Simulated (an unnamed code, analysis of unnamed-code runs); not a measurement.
# LaScO3 (Pnma), nudged elastic band: V_O hop (3.0 Å) (q = +2), part 3 of 3

Aim: the barrier of one jump in LaScO3 (Pnma) at charge +2: V_O hop (3.0 Å). The model is a cell of 40 host atoms with 1 O taken out; O is the atom that moves.

unnamed code; plane-wave PAW DFT, PBE; nudged elastic band between two relaxed defect structures at fixed charge in a uniform background.

So far: Starting point; Relaxation of the start point, charge +2; Relaxation of the end point, charge +2; Nudged elastic band, charge +2.

### Step 4. Nudged elastic band, charge +2 (continued)

The path, image by image:

```tsv
image	path (Å)	energy (eV)	O34: x, y, z (Å)
0	0.000	0.0000	4.186, 8.547, 7.247
1	0.936	0.1834	4.579, 8.157, 6.673
2	1.872	0.4826	4.721, 7.984, 5.844
3	2.557	0.2626	4.753, 7.938, 5.208
4	3.241	-0.0002	4.702, 7.829, 4.674
```

Numbers from this step:

* free energy: -80239.1247 eV
* barrier forward: 0.4826 eV
* barrier backward: 0.4828 eV
* end less start: -2.30e-4 eV
* hop length: 2.720 Å

Track of the atom that was set to move:

```tsv
image	x (Å)	y (Å)	z (Å)	nearest neighbour	distance (Å)
0	4.186	8.547	7.247	Sc	2.073
1	4.579	8.157	6.673	Sc	2.028
2	4.721	7.984	5.844	Sc	1.961
3	4.753	7.938	5.208	Sc	2.001
4	4.702	7.829	4.674	Sc	2.087
```

The band met its tolerance of 0.05 eV/Å after 10 iterations, with image 2 on top (the start counts as 0). O34, which moves farthest between the ends, has 2 Sc at 2.07 to 2.15 Å nearest at the start and 1 Sc at 1.96 Å at the top.

### Step 5. Results

| Quantity | Value |
| --- | --- |
| barrier forward | 0.48 eV |
| barrier backward | 0.48 eV |
| end less start | 0.00 eV |
| hop length | 2.72 Å |
| band iterations, as the log counts them | 10 |

The top of the band lies 0.48 eV above the start and 0.48 eV above the end. With an assumed prefactor of 1e13 per second it gives one hop a second along this one path at about 190 K; whether such hops link up through the crystal wasn't checked. At the top O34 stands 1.96 Å from its nearest Sc, 0.11 Å closer than at the start. The order of the top as a saddle was not checked for all atoms, so a bent path could be lower. No image-charge correction is applied; it largely cancels along a path if the charge stays localised alike. Limits: sampling at the zone centre alone can move energies of charged and open-shell states by tenths of an eV or more in cells of this size; periodic copies of the defect are only 8.2 Å apart; spin–orbit coupling, which can matter with heavy atoms, is left out.

Wall times of the underlying runs (unnamed code, PBE, La8Sc8O23, 39 atoms, charge +2, k-mesh 1×1×1, cutoff 420 eV), all on 4 threads of Arm Neoverse V1, shared host:

| run | runs | wall time |
| --- | --- | --- |
| relaxation of atoms | 2 | 17 to 19 s each |
| nudged elastic band | 1 | 1.9 min |

[Logs are printed without paths, hosts, clocks, repeated set-up lines and the standing remarks that a program may print on its own settings, such as how far it seeks lower states.]

[Hosts, paths, dates, database ids (printed as entryN), source tags and the programs' standing remarks are cut or masked in the printed files.]
